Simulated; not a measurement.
# How the geometry moves the gap of Bi2Te3 (Tellurobismuthite), part 2 of 2

Aim: gaps of Bi2Te3 (Tellurobismuthite) at the database cell and after a full relaxation.

PBE, HSE06 and G0W0, plane waves, PAW. Known limits of the many-body steps: not at the basis limit; model gap, bands may invert with spin-orbit coupling; mesh may overstate the screening; no spin-orbit coupling.

So far. Step 4 (PBE at the relaxed cell): The gap is direct, at Γ. Step 5 (HSE06 at the relaxed cell): The gap stands +0.35 eV against PBE.

**6. G0W0 at the relaxed cell**

Now the one-shot GW correction: screening in the RPA, then the self-energy of the levels asked for.

This step: G0W0 on PBE, plane waves, PAW.

Input file input.yaml:

```yaml
crystal:
  lattice:
    - [2.1917602314, 1.2654133596, 10.1151241734]
    - [-2.1917602314, 1.2654133596, 10.1151241734]
    - [0.0, -2.5308267192, 10.1151241734]
  atoms:
    - { symbol: Bi, position: [0.400038978, 0.400038978, 0.400038978] }
    - { symbol: Bi, position: [0.599961022, 0.599961022, 0.599961022] }
    - { symbol: Te, position: [0.0, 0.0, 0.0] }
    - { symbol: Te, position: [0.2094596341, 0.2094596341, 0.2094596341] }
    - { symbol: Te, position: [0.7905403659, 0.7905403659, 0.7905403659] }
kpoints:
  mp_grid: { grid: [4, 4, 4] }
hamiltonian:
  xc: pbe
scf:
  occupations: { method: fixed }
gw:
  n_empty_bands: 502
  ecut_chi: 120
  qp_bands: [v2, c2]
  qp_kpoints: band_edges
  screening: { model: contour_deformation }
```

Launch:

```
> dft run input.yaml --threads 3 --pin off --max-ram 92160MiB --backend cuda --events-out ev --progress --plain --runs-dir out --devices 1 --max-vram 13GiB
```

Numbers of over 12 decimals in the logs are rounded to 6 here.

The program printed:

```text
GPUs: using 1 of 1 available (devices: 1).
[...]
GPU FFT provider: cuFFT
GPU libraries: cuBLAS 13.8.2, cuFFT 12.4.0, cuSOLVER 12.3.4
Crystal: 5 atoms, lattice volume = 168.325 Å³
Basis set: ecut = 420 eV, 3297 PW (Γ)
Bands: 47, of which v1, the nominal top of the filled ones, is band 39 counted from 1 (38 counted from 0)
Symmetry: 12 space group operations
[...]
k-points: 13 of 64
[...]
7    39      9.1431   -14.2027    -0.0610   -13.9935  0.7535     8.8788     8.8730  root ?
[...]
12    38      8.2260   -15.3062     1.2930   -13.6344  0.7275     7.8383     7.8471  root
    12    39      8.9734   -14.5320     0.2351   -14.0159  0.7486     8.6976     8.6925  root
    12    40     10.2426   -10.2537    -3.1226   -13.2562  0.7493    10.1227    10.1225  root
    12    41     10.5382   -10.2553    -3.2058   -13.3497  0.7441    10.4270    10.4269  root
[key lines of the parts left out:]
SCF converged after 7 iterations
Free energy (F): -45734.098476 eV
Fermi energy:    9.409280 eV
```

Elapsed: 97 s, on 1 × NVIDIA H100 80GB HBM3 (shared by 6 runs) with 3 threads of AMD EPYC 7R13 (Zen 3), shared host; peak memory 2.1 GiB; 2.9 min of CPU time.

Numbers from this step:

| Property | Result |
| --- | --- |
| bands summed | 541 |
| RPA ε∞ on this mesh (eigenvalues) | 48.98, 48.98, 58.20 |
| plane waves in the screening matrix | 481 |
| G0W0 gap on the mesh | 0.4588 eV |
| k of the valence top | 0, 0, 0 |
| k of the conduction bottom | 0, 0, 0 |
| starting gap on the mesh | 0.2801 eV |
| least direct G0W0 gap on the computed points | 0.4588 eV |

The gap on the mesh goes from 0.28 eV to 0.46 eV, a correction of +0.18 eV. Between the two edge states, bare exchange in place of the xc potential would open the gap by 3.04 eV, and correlation takes back 2.87 eV.

**7. G0W0 at the given cell**

Input file input.yaml:

```yaml
crystal:
  lattice:
    - [2.193, 1.2661291403, 10.1656666667]
    - [-2.193, 1.2661291403, 10.1656666667]
    - [0.0, -2.5322582807, 10.1656666667]
  atoms:
    - { symbol: Bi, position: [0.4, 0.4, 0.4] }
    - { symbol: Bi, position: [0.6, 0.6, 0.6] }
    - { symbol: Te, position: [0.0, 0.0, 0.0] }
    - { symbol: Te, position: [0.2095, 0.2095, 0.2095] }
    - { symbol: Te, position: [0.7905, 0.7905, 0.7905] }
kpoints:
  mp_grid: { grid: [4, 4, 4] }
hamiltonian:
  xc: pbe
scf:
  occupations: { method: fixed }
gw:
  n_empty_bands: 505
  ecut_chi: 120
  qp_bands: [v2, c2]
  qp_kpoints: band_edges
  screening: { model: contour_deformation }
```

The program printed:

```text
GPUs: using 1 of 1 available (devices: 1).
[...]
GPU FFT provider: cuFFT
GPU libraries: cuBLAS 13.8.2, cuFFT 12.4.0, cuSOLVER 12.3.4
Crystal: 5 atoms, lattice volume = 169.357 Å³
Basis set: ecut = 420 eV, 3345 PW (Γ)
Bands: 47, of which v1, the nominal top of the filled ones, is band 39 counted from 1 (38 counted from 0)
Symmetry: 12 space group operations
[...]
k-points: 13 of 64
[...]
11    41     10.4927    -9.8909    -3.0939   -12.8803  0.7606    10.3883    10.3881  root
    12    38      8.1598   -15.2913     1.2883   -13.6238  0.7282     7.7710     7.7806  root
    12    39      8.8749   -14.5522     0.2486   -14.0205  0.7482     8.5970     8.5918  root ?
    12    40     10.1603   -10.2181    -3.1342   -13.2340  0.7497    10.0422    10.0419  root
    12    41     10.4495   -10.2434    -3.2048   -13.3376  0.7445    10.3389    10.3390  root
[key lines of the parts left out:]
SCF converged after 7 iterations
Free energy (F): -45734.111013 eV
Fermi energy:    9.314846 eV
```

Run time: 91 s. Hardware: 1 × NVIDIA H100 80GB HBM3 (shared by 6 runs) with 3 threads; peak memory 2.1 GiB.

Numbers from this step:

```yaml
bands_summed: 544
rpa_eps_infinity_on_this_mesh_eigenvalues: 47.41, 47.41, 54.44
plane_waves_in_the_screening_matrix: 505
g0w0_gap_on_the_mesh: 0.4889 eV
k_of_the_valence_top: 0, 0, 0
k_of_the_conduction_bottom: 0, 0, 0
starting_gap_on_the_mesh: 0.2971 eV
least_direct_g0w0_gap_on_the_computed_points: 0.4889 eV
```

The gap on the mesh goes from 0.30 eV to 0.49 eV, a correction of +0.19 eV. The program marks an edge row as in doubt. Between the two edge states, bare exchange in place of the xc potential would open the gap by 3.07 eV, and correlation takes back 2.88 eV.

**8. Together**

G0W0 rows are gaps on the mesh, lowered by the amount that the mesh misses the start's edges, a rough step that assumes the same correction there.

```tsv
level	given cell (eV)	relaxed cell (eV)	change (eV)
PBE	0.29	0.27	−0.02
HSE06	-	0.62	-
G0W0@PBE	0.49	0.46	−0.03
```

**9. What came out**

```json
{
  "volume change": "−0.6 %",
  "PBE, given cell": "0.29 eV",
  "PBE, relaxed cell": "0.27 eV",
  "HSE06, relaxed cell": "0.62 eV",
  "G0W0@PBE, relaxed cell": "0.46 eV",
  "G0W0@PBE, given cell": "0.49 eV",
  "known limits": "not at the basis limit; model gap, bands may invert with spin-orbit coupling; mesh may overstate the screening; no spin-orbit coupling"
}
```

In words: Relaxation changes the volume by −0.6 % and the gap by −0.02 eV (PBE) and −0.03 eV (G0W0@PBE). Against experiment, by G0W0@PBE at the given cell: the gap of 0.49 eV lies +0.35 eV from the measured 0.14 eV (indirect, 300 K, 2024); the gap of 0.49 eV lies +0.36 eV from the measured 130 meV (kind not stated, quoted 2014); the gap of 0.49 eV lies +0.34 eV from the measured 145 meV (indirect, 300 K, on BaF2 (111), 2014); the gap of 0.49 eV lies +0.32 eV from the measured 170 meV (kind not stated, quoted 2014). The calculation has static nuclei and no excitons; a measured gap holds zero-point and thermal motion, which mostly lowers it. With atoms this heavy the missing spin-orbit coupling can matter too. Bands and cutoff are finite, so the gap is not at the basis limit. The miss can reach some tenths of an eV and take either sign; the mesh is an error of its own. Where an edge is built on 6p states of lead, bismuth or thallium, scalar-relativistic gaps usually stand too wide, by a few tenths to over one eV. With atoms this heavy and so narrow a gap, spin-orbit coupling can invert the bands. These scalar-relativistic gaps are then model values, not to be set against experiment, and a spin-orbit change taken from DFT can't simply be added. The RPA ε∞ on this mesh reaches over 25; with a narrow direct gap a coarse mesh can overstate it, and the correction is then too small. The program marks a band-edge row as in doubt, so the gap is less sure than its digits.

[Paths, hosts, dates, memory and timing lines, banners, echoed tables and standing remarks are left out of the program output.]

[Logs are printed without paths, hosts, clocks, repeated set-up lines and the standing remarks that a program may print on its own settings, such as how far it seeks lower states.]

[Runs of the session that timed out or met a known fault of the program may be left out.]

[Cells called generated may have been cut or substituted from an entry of the Crystallography Open Database or the Materials Project.]

[Hosts, paths, dates, database ids (printed as entryN), source tags and the programs' standing remarks are cut or masked in the printed files.]
